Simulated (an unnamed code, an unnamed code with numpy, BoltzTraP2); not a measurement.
# Band extrema and thermoelectric coefficients of MgS, part 2 of 2

How do electrons and holes move in MgS? Find the band edges, their curvature and the transport coefficients against doping.

unnamed code; DFT PBEsol, scalar-relativistic, plane waves, PAW.

So far, gap on the ground-state mesh (eV): step 2 (a first look on a coarse mesh) 3.28; step 3 (relaxing cell and atoms, k-mesh 8×8×8, smearing width 0.02 eV) 3.32. The relaxed cell has a = 5.652 Å (conventional setting).

## (6) Effective masses

Central differences along 13 directions give the curvature at each extremum. Two step lengths are used, which the caption names.

input.yaml reads:

```yaml
crystal:
  lattice:
    - [0.0, 2.825892051, 2.825892051]
    - [2.825892051, 0.0, 2.825892051]
    - [2.825892051, 2.825892051, 0.0]
  atoms:
    - { symbol: Mg, position: [0.0, 0.0, 0.0] }
    - { symbol: S, position: [0.25, 0.25, 0.25] }
kpoints:
  mp_grid: { grid: [8, 8, 8] }
hamiltonian:
  xc: pbesol
scf:
  occupations: { method: gaussian, width: 0.01 }
  n_extra_bands: 8
output:
  eigenvalues: true
  eigenstates:
    kpoints:
      - [0.0, 0.0, 0.0]
      - [0.0, 0.003598038, 0.003598038]
      - [0.003598038, 0.0, 0.003598038]
      - [0.003598038, 0.003598038, 0.0]
      - [0.002544197, 0.002544197, 0.005088393]
      - [-0.002544197, 0.002544197, 0.0]
      - [0.002544197, 0.005088393, 0.002544197]
      - [-0.002544197, 0.0, 0.002544197]
      [... 151 more points cut here ...]
checkpoint:
  read: start.run
  write: ck
  compress: false
  write_wavefunctions: false
  write_every: 100000
```

Launch:

```bash
$ dft run input.yaml --threads 2 --pin off --max-ram 5120MiB --backend cpu --events-out ev --progress --plain --runs-dir out
```

Numbers of over 12 decimals in the logs are rounded to 6 here.

What it wrote:

```text
[...]
Crystal: 2 atoms, lattice volume = 45.133 Å³
Basis set: ecut = 420 eV, 893 PW (Γ)
Bands: 16, of which v1, the nominal top of the filled ones, is band 8 counted from 1 (7 counted from 0)
Symmetry: 24 space group operations
[...]
k-points: 29 of 512 (time reversal used)
[...]
SCF iter   3: F=-2799.762010 eV  HF=-2799.762010 eV  |F-HF|=1.99e-10  |Δ(HF+E_count)|=  2.59e-10  Δρ=1.23e-6  dr2=3.78e-10  ethr=3.96e-12  ⟨swp⟩=1.0  Hψ=1118  notcnv=0
SCF 1 converged in 3 iterations: F = -2799.762010 eV  dr2 = 3.78e-10
[...]
SCF converged after 3 iterations
Free energy (F): -2799.762010 eV
[...]
Internal energy: -2799.762010 eV  (E = F + TS)
E sigma→0 (E₀):  -2799.762010 eV
Fermi energy:    4.770574 eV
[...]
--- Band table (eV; the first three rows and the last of 29) ---
  k-point 0: bands = [... 4 lower, -8.1765, 3.1107, 3.1107, 3.1107, 6.4304, 10.9645, 10.9645, 10.9645, ... 4 higher]
  k-point 1: bands = [... 4 lower, -8.0863, 2.4074, 3.0567, 3.0567, 7.1066, 10.7735, 11.1429, 11.1429, ... 4 higher]
  k-point 2: bands = [... 4 lower, -7.8525, 1.2125, 2.9348, 2.9348, 7.9680, 10.7989, 11.1725, 11.1725, ... 4 higher]
  k-point 28: bands = [... 4 lower, -7.2344, 0.7806, 1.2295, 1.7478, 8.4929, 10.9984, 11.1582, 11.5370, ... 4 higher]
```

It took 4.5 s on 2 threads of Arm Neoverse V1, shared host; peak memory 0.3 GiB.

Numbers from this step:

| Item | Value |
| --- | --- |
| gap | 3.320 eV |
| least direct gap at the extrema | 3.320 eV |

Principal masses from central differences at 0.008 and 0.03 1/Å; none where several bands meet, where no mass tensor could be fitted or where the gap at the point is too small for a parabola. Band extrema:

```csv
band,point,k1,k2,k3,valleys in the zone,degeneracy,E - E_VBM (eV),direct gap there (eV),m1 (m_e),m2 (m_e),m3 (m_e),DOS mass of one valley (m_e),conductivity mass (m_e),non-parabolicity (1/eV)
conduction,Γ,0,0,0,1,1,3.32,3.32,0.249,0.249,0.249,0.249,0.249,-
conduction,X,0,-0.5,-0.5,3,1,3.705,4.756,0.381,0.381,0.601,0.444,0.434,-
valence,Γ,0,0,0,1,3,0,3.32,-,-,-,-,-,-
```

Cartesian directions of the cell. Directional masses, by row:

```csv
band,point,branch from the edge,offset from the edge (eV),m along 100 (m_e),m along 010 (m_e),m along 001 (m_e),m along 110 (m_e),m along 101 (m_e),m along 011 (m_e),m along 111 (m_e)
conduction,Γ,1,0,0.249,0.249,0.249,0.249,0.249,0.249,0.249
conduction,X,1,0,0.601,0.381,0.381,0.466,0.466,0.381,0.434
valence,Γ,1,0,1.46,1.46,1.46,19.5,19.5,19.5,3.8
valence,Γ,2,0,1.46,1.46,1.46,1.45,1.45,1.45,3.8
valence,Γ,3,0,0.314,0.314,0.314,0.261,0.261,0.261,0.248
```

Band alignment, in eV, zero at the valence-band maximum:

```csv
,energy (eV)
conduction Γ,3.32
conduction X,3.71
valence Γ,0.00
valence Γ,0.00
valence Γ,0.00
```

The refined gap is 3.320 eV, within a few meV of the value on the ground-state mesh. The valence top is threefold here, which spin–orbit coupling would split.

## (7) Transport from the interpolated bands

Boltzmann transport with one relaxation time: doping only moves the chemical potential, and τ drops out of the Seebeck and Hall coefficients.

This step: DFT PBEsol, scalar-relativistic, plane waves, PAW (unnamed code with numpy post-processing).

Numbers from this step:

```
hole density-of-states mass at 300 K     : 6.05 m_e, all valleys
electron density-of-states mass at 300 K : 0.261 m_e, all valleys; rough where light
gap used                                 : 3.320 eV
```

Rigid bands, constant relaxation time; rows that the mesh does not resolve are left out; x, y and z agree. Transport, by row, the first 40 of 48 rows:

```csv
T (K),"doping (cm^-3, + holes)",mu - E_VBM (eV),S x (uV/K),sigma/tau x (1/(Ω m s)),kappa_e/tau x (W/(m K s)),S² sigma/tau x (W/(m K² s)),"R_H, B along z (cm³/C)",Lorenz number (1e-8 V²/K²),conductivity mass (m_e),minority/majority carriers,mean S with tau ~ 1/DOS (uV/K)
300,-1.00e21,3.965,-29,6.43e19,4.65e14,5.39e10,-0.00627,2.41,0.438,9.30e-68,-12.5
300,-3.00e20,3.769,-46.8,2.33e19,1.76e14,5.11e10,-0.021,2.52,0.363,5.90e-64,17.1
300,-1.00e20,3.602,-38.8,9.22e18,6.80e13,1.39e10,-0.0624,2.46,0.305,1.20e-60,-13.9
300,-3.00e19,3.449,-76.1,3.09e18,2.05e13,1.79e10,-0.208,2.21,0.274,1.40e-57,-36.7
300,-1.00e19,3.375,-139.1,1.07e18,6.48e12,2.06e10,-0.626,2.02,0.264,7.60e-56,-99.1
300,-3.00e18,3.325,-228.4,3.22e17,1.84e12,1.68e10,-2.09,1.91,0.262,1.70e-54,-189.2
300,-1.00e18,3.291,-318.6,1.08e17,6.02e11,1.09e10,-6.28,1.86,0.262,1.90e-53,-278.3
300,-1.00e17,3.229,-514.9,1.08e16,5.95e10,2.85e9,-62.8,1.84,0.262,2.10e-51,-473.9
300,1.00e17,0.2127,911.8,1.94e15,1.01e10,1.61e9,52,1.74,1.45,2.10e-51,876.5
300,1.00e18,0.1531,713.4,1.94e16,1.01e11,9.88e9,5.2,1.74,1.45,2.10e-53,678.1
300,3.00e18,0.1247,618.8,5.82e16,3.04e11,2.23e10,1.73,1.74,1.45,2.40e-54,583.5
300,1.00e19,0.0933,515.1,1.94e17,1.01e12,5.15e10,0.52,1.74,1.45,2.10e-55,479.9
300,3.00e19,0.0644,420.8,5.81e17,3.05e12,1.03e11,0.173,1.75,1.45,2.30e-56,385.8
300,1.00e20,0.0316,318.4,1.93e18,1.03e13,1.96e11,0.0516,1.77,1.46,1.90e-57,283.7
300,3.00e20,-0.0019,227.6,5.72e18,3.15e13,2.97e11,0.017,1.83,1.48,1.80e-58,194.1
300,1.00e21,-0.0505,137.4,1.85e19,1.11e14,3.50e11,0.00493,1.99,1.52,8.10e-60,107.9
600,-1.00e21,3.957,-57,6.37e19,8.97e14,2.07e11,-0.00628,2.35,0.443,5.90e-34,-21.1
600,-3.00e20,3.749,-84.9,2.28e19,3.60e14,1.64e11,-0.0212,2.62,0.37,1.10e-31,20.6
600,-1.00e20,3.583,-89.8,8.97e18,1.45e14,7.24e10,-0.0629,2.69,0.314,8.20e-30,-20.4
600,-3.00e19,3.43,-141.1,2.97e18,3.96e13,5.92e10,-0.209,2.22,0.284,5.20e-28,-82.2
600,-1.00e19,3.34,-218.9,1.02e18,1.24e13,4.90e10,-0.627,2.03,0.275,8.90e-27,-161
600,-3.00e18,3.265,-316.4,3.10e17,3.63e12,3.10e10,-2.09,1.95,0.273,1.30e-25,-259.4
600,-1.00e18,3.205,-409.3,1.04e17,1.20e12,1.74e10,-6.27,1.93,0.272,1.20e-24,-352.4
600,-1.00e17,3.084,-606.9,1.04e16,1.19e11,3.82e9,-62.8,1.92,0.272,1.30e-22,-550.1
600,1.00e17,0.4771,999.8,1.83e15,1.99e10,1.83e9,48.3,1.81,1.54,1.30e-22,958.2
600,1.00e18,0.358,801.4,1.83e16,1.99e11,1.18e10,4.83,1.81,1.54,1.30e-24,759.8
600,3.00e18,0.3012,706.8,5.49e16,5.96e11,2.74e10,1.61,1.81,1.54,1.40e-25,665.1
600,1.00e19,0.2388,603.1,1.83e17,1.99e12,6.66e10,0.482,1.81,1.54,1.30e-26,561.4
600,3.00e19,0.1816,508.6,5.49e17,5.96e12,1.42e11,0.161,1.81,1.54,1.40e-27,467
600,1.00e20,0.1181,405.4,1.83e18,1.99e13,3.00e11,0.0481,1.82,1.54,1.20e-28,363.9
600,3.00e20,0.0575,312.4,5.46e18,6.03e13,5.33e11,0.0159,1.84,1.55,1.30e-29,271.2
600,1.00e21,-0.0177,214.4,1.80e19,2.06e14,8.27e11,0.00469,1.91,1.57,8.90e-31,174.2
900,-1.00e21,3.943,-82.3,6.27e19,1.30e15,4.25e11,-0.0063,2.3,0.449,1.50e-22,-22.6
900,-3.00e20,3.719,-119.9,2.22e19,5.25e14,3.19e11,-0.0213,2.63,0.381,9.30e-21,4
900,-1.00e20,3.547,-144.6,8.54e18,2.16e14,1.79e11,-0.0638,2.81,0.33,2.50e-19,-41.8
900,-3.00e19,3.392,-205,2.80e18,6.43e13,1.18e11,-0.211,2.55,0.302,6.30e-18,-119.6
900,-1.00e19,3.283,-285.7,9.62e17,2.08e13,7.85e10,-0.633,2.4,0.293,7.60e-17,-205.1
900,-3.00e18,3.181,-384.5,2.92e17,6.15e12,4.31e10,-2.11,2.35,0.29,9.50e-16,-305.7
900,-1.00e18,3.093,-477.7,9.75e16,2.04e12,2.22e10,-6.33,2.33,0.289,8.90e-15,-399.4
900,-1.00e17,2.913,-675.5,9.76e15,2.04e11,4.45e9,-63.3,2.32,0.289,9.00e-13,-597.4
```

Mean of the diagonal. Seebeck coefficient against p-type doping:

```csv
p-type doping (cm^-3),300 K (μV/K),600 K (μV/K),900 K (μV/K)
1.0e17,912,1000,1052
1.0e18,713,801,854
3.0e18,619,707,759
1.0e19,515,603,656
3.0e19,421,509,561
1.0e20,318,405,458
3.0e20,228,312,364
1.0e21,137,214,263
```

The density of states by energy, zero at the valence-band maximum; read off at these points:

```csv
energy (eV),density of states (states/eV/cell)
-1.4,1.44
-1.2,1.96
-1.0,2.97
-0.8,3.04
-0.6,3.13
-0.4,3.33
-0.2,1.86
0.0,0.311
0.2,0
0.4,0
0.6,0
0.8,0
1.0,0
1.2,0
1.4,0
1.6,0
1.8,0
2.0,0
2.2,0
2.4,0
2.6,0
2.8,0
3.0,0
3.2,0
3.4,0.0110
3.6,0.025
3.8,0.129
4.0,0.229
4.2,0.326
4.4,0.435
4.6,0.553
```

Settings: bands on 20×20×20 points, 1607 star functions (5 a point), sums on 120×120×120; no shift of the gap.

The thermal density-of-states mass of electrons, 0.26 mₑ, agrees with 0.25 mₑ from the curvature and the valley count.

## (8) BoltzTraP2

BoltzTraP2 reads the same dense bands, as an independent check.

This step: DFT PBEsol, scalar-relativistic, plane waves, PAW; rigid bands, constant relaxation time (BoltzTraP2 26.3.1).

Launch:

```bash
$ btp2 -vv -n 2 interpolate -m 5 -e -0.13 -E 0.13 boltztrap.boltztrap
$ btp2 -vv -n 2 integrate interpolation.bt2 200:900:200
```

What it wrote:

```text
[... loader messages cut ...]
INFO    │ successfully loaded a VASP calculation
INFO    │ Fermi energy: 0.175315
INFO    │ Number of independent second-order linear response tensors: 1
INFO    │ Nvalence (before BANDANA) = 16.0
INFO    │ BANDANA output
INFO    │ 5 -0.00317232 0.114317 True
INFO    │ 6 0.039033 0.114317 True
INFO    │ 7 0.064229 0.114317 True
INFO    │ 8 0.236312 0.346122 True
INFO    │ Nvalence (after BANDANA chops off low and high lying bands) = 6.0
INFO    │ there are 256 irreducible k points in the input
INFO    │ 1280 irreducible k points have been requested
INFO    │ 48 unique rotations
INFO    │ 61440 total k points in the sphere
INFO    │ 1522 irreducible k points have been generated
INFO    │ the interpolation took 0.666 s
INFO    │ about to save the results to <dir>
INFO    │ saving the results took 0.088 s
INFO    │ successfully loaded a BT2 calculation
INFO    │ Fermi energy: 0.175315
INFO    │ sucessfully loaded interpolation.bt2
INFO    │ rebuilding the bands took 0.58 s
INFO    │ computing the DOS took 0.318 s
INFO    │ smoothing the DOS took 0.00106 s
INFO    │ Temperatures: [200. 400. 600. 800.]
INFO    │ Fermi level from DFT: 0.175315
INFO    │ Refined Fermi level: 0.175396
INFO    │ Intrinsic chemical potential for each T: [0.17539573 0.17539573 0.17539573 0.17539573]
INFO    │ Chemical potentials: [0.02016615 0.02048262 0.0207991  0.02111557 0.02143204 0.02174851
INFO    │  ...
INFO    │ computing the FD moments took 0.544 s
INFO    │ trace output file: interpolation.trace
INFO    │ conductivity/seebeck output file: interpolation.condtens
INFO    │ Hall coefficient output file: interpolation.halltens
INFO    │ JSON output file: interpolation.btj
```

Wall time 6.3 s (2 threads); peak memory 0.41 GiB.

Resolved: 1.6 or more steps of the interpolation mesh to the thermal or Fermi wavevector, and some 400 points in the thermal shell; interpolated between the rows of .condtens and .halltens to the stated doping; x, y and z agree. Transport, by row, the first 40 of 48 rows:

```csv
T (K),"doping (cm^-3, + holes)",mu - E_VBM (eV),S x (uV/K),sigma/tau x (1/(Ω m s)),kappa_e/tau x (W/(m K s)),"R_H xyz, B along z (cm³/C)",resolved by the mesh
200,-1.00e21,3.966,-24.4,5.92e19,3.37e14,-0.00677,yes
200,-3.00e20,3.774,-31.7,2.43e19,1.16e14,-0.0203,no
200,-1.00e20,3.603,-35.2,8.15e18,5.00e13,-0.0707,no
200,-3.00e19,3.452,-48.3,3.23e18,1.38e13,-0.2,no
200,-1.00e19,3.379,-89.4,1.11e18,4.40e12,-0.61,no
200,-1.00e18,3.312,-268.1,1.09e17,4.20e11,-6.24,no
200,1.00e18,0.0922,661.8,2.01e16,7.04e10,5.49,yes
200,1.00e19,0.0522,463.8,2.01e17,7.08e11,0.548,yes
200,3.00e19,0.0326,369.9,6.02e17,2.14e12,0.182,yes
200,1.00e20,0.0097,268.9,1.99e18,7.23e12,0.0543,yes
200,3.00e20,-0.0153,181.9,5.85e18,2.24e13,0.0176,yes
200,1.00e21,-0.0566,101.6,1.88e19,7.95e13,0.00499,yes
400,-1.00e21,3.962,-39.7,6.34e19,6.22e14,-0.00633,yes
400,-3.00e20,3.764,-60.1,2.35e19,2.35e14,-0.0208,yes
400,-1.00e20,3.597,-54.4,8.98e18,9.39e13,-0.0638,no
400,-3.00e19,3.444,-100.2,3.07e18,2.62e13,-0.207,no
400,-1.00e19,3.365,-168.8,1.05e18,8.44e12,-0.628,no
400,-1.00e18,3.265,-354.4,1.07e17,7.90e11,-6.26,no
400,1.00e18,0.2185,749.1,1.90e16,1.34e11,5.09,yes
400,1.00e19,0.1389,550.9,1.90e17,1.35e12,0.508,yes
400,3.00e19,0.1006,456.6,5.69e17,4.05e12,0.169,yes
400,1.00e20,0.0575,353.9,1.89e18,1.36e13,0.0505,yes
400,3.00e20,0.0151,262.1,5.63e18,4.13e13,0.0167,yes
400,1.00e21,-0.042,167.7,1.84e19,1.43e14,0.00484,yes
600,-1.00e21,3.957,-56.9,6.35e19,9.00e14,-0.00629,yes
600,-3.00e20,3.749,-85.6,2.29e19,3.58e14,-0.0211,yes
600,-1.00e20,3.582,-88.9,8.91e18,1.45e14,-0.0634,yes
600,-3.00e19,3.43,-141.3,2.98e18,3.92e13,-0.208,no
600,-1.00e19,3.339,-219,1.02e18,1.24e13,-0.627,yes
600,-1.00e18,3.204,-409,1.04e17,1.20e12,-6.27,yes
600,1.00e18,0.3581,801.2,1.84e16,1.97e11,4.83,yes
600,1.00e19,0.2388,603,1.84e17,1.98e12,0.483,yes
600,3.00e19,0.1817,508.5,5.51e17,5.96e12,0.161,yes
600,1.00e20,0.1181,405.4,1.83e18,1.99e13,0.0482,yes
600,3.00e20,0.0576,312.4,5.48e18,6.03e13,0.0159,yes
600,1.00e21,-0.0177,214.3,1.80e19,2.06e14,0.00468,yes
800,-1.00e21,3.948,-73.9,6.30e19,1.17e15,-0.00629,yes
800,-3.00e20,3.729,-109,2.25e19,4.72e14,-0.0212,yes
800,-1.00e20,3.56,-126,8.67e18,1.95e14,-0.0637,yes
800,-3.00e19,3.406,-183.2,2.87e18,5.56e13,-0.21,no
```

Where its mesh resolves the carriers it lies within 1 µV/K of the own sums, in the mean over directions.

## (9) Transport again, with the gap or the interpolation changed

Another number of star functions tests whether the interpolation has settled.

This step: DFT PBEsol, scalar-relativistic, plane waves, PAW (unnamed code with numpy post-processing).

Mean of the diagonal. Table of Seebeck coefficient by n-type doping:

```csv
n-type doping (cm^-3),300 K (μV/K),600 K (μV/K),900 K (μV/K)
1.0e17,-515,-607,-675
1.0e18,-318,-409,-478
3.0e18,-228,-316,-384
1.0e19,-139,-219,-286
3.0e19,-76.2,-141,-205
1.0e20,-38.9,-89.9,-145
3.0e20,-46.9,-84.9,-120
1.0e21,-29,-57,-82.3
```

Mean of the diagonal. The Seebeck coefficient by p-type doping:

```csv
p-type doping (cm^-3),300 K (μV/K),600 K (μV/K),900 K (μV/K)
1.0e17,912,1000,1052
1.0e18,714,802,854
3.0e18,619,707,759
1.0e19,516,603,656
3.0e19,421,509,561
1.0e20,319,406,458
3.0e20,228,313,364
1.0e21,138,215,263
```

Settings: bands on 20×20×20 points, 3700 star functions (12 a point), sums on 120×120×120; no shift of the gap.

For p-type 1e18 cm⁻³ at 900 K the Seebeck coefficient goes from 854 to 854 µV/K.

## (10) Outcome

```
gap                                                      : 3.320 eV, direct
valence-band maximum                                     : Γ
conduction-band minimum                                  : Γ
electron masses (mₑ)                                     : 0.249, 0.249, 0.249
hole masses along [100], from the top branch down (mₑ)   : 1.46, 1.46, 0.314
hole masses along [111], from the top branch down (mₑ)   : 3.8, 3.8, 0.248
Seebeck coefficient at 300 K, n-type 1e19 cm⁻³ (x, y, z) : -139, -139, -139 µV/K
Seebeck coefficient at 300 K, p-type 1e19 cm⁻³ (x, y, z) : 515, 515, 515 µV/K
```

In words: MgS has a direct gap of 3.32 eV at this level, from Γ to Γ, with conductivity masses of 0.25 mₑ (from the curvature) for electrons and 1.4 mₑ (thermal average) for holes. The conduction valley is nearly isotropic. The valence top is 3-fold degenerate, so holes have several branches whose masses depend on direction. At 1e20 cm⁻³ and 300 K the power factor over τ is larger for holes, by a factor of 14; equal relaxation times are assumed, which favours heavy bands. BoltzTraP2 and the finer own interpolation differ by 0 µV/K in the median over 11 shared points, 1 at most. Between 1e17 and 1e18 cm⁻³ the Seebeck coefficient of holes falls by 198 µV/K, the (k/e) ln 10 = 198 µV/K a decade of a non-degenerate gas. Semilocal functionals usually give gaps that are too small, and light masses that are too light along with them. Without spin–orbit coupling the valence top is threefold; the coupling would split off one band and change the heavy-hole masses.

[Launcher and loader lines and one remark on files are left out of these logs.]

[Logs are printed without paths, hosts, clocks, repeated set-up lines and the standing remarks that a program may print on its own settings, such as how far it seeks lower states.]

[Hosts, paths, dates, database ids (printed as entryN), source tags and the programs' standing remarks are cut or masked in the printed files.]
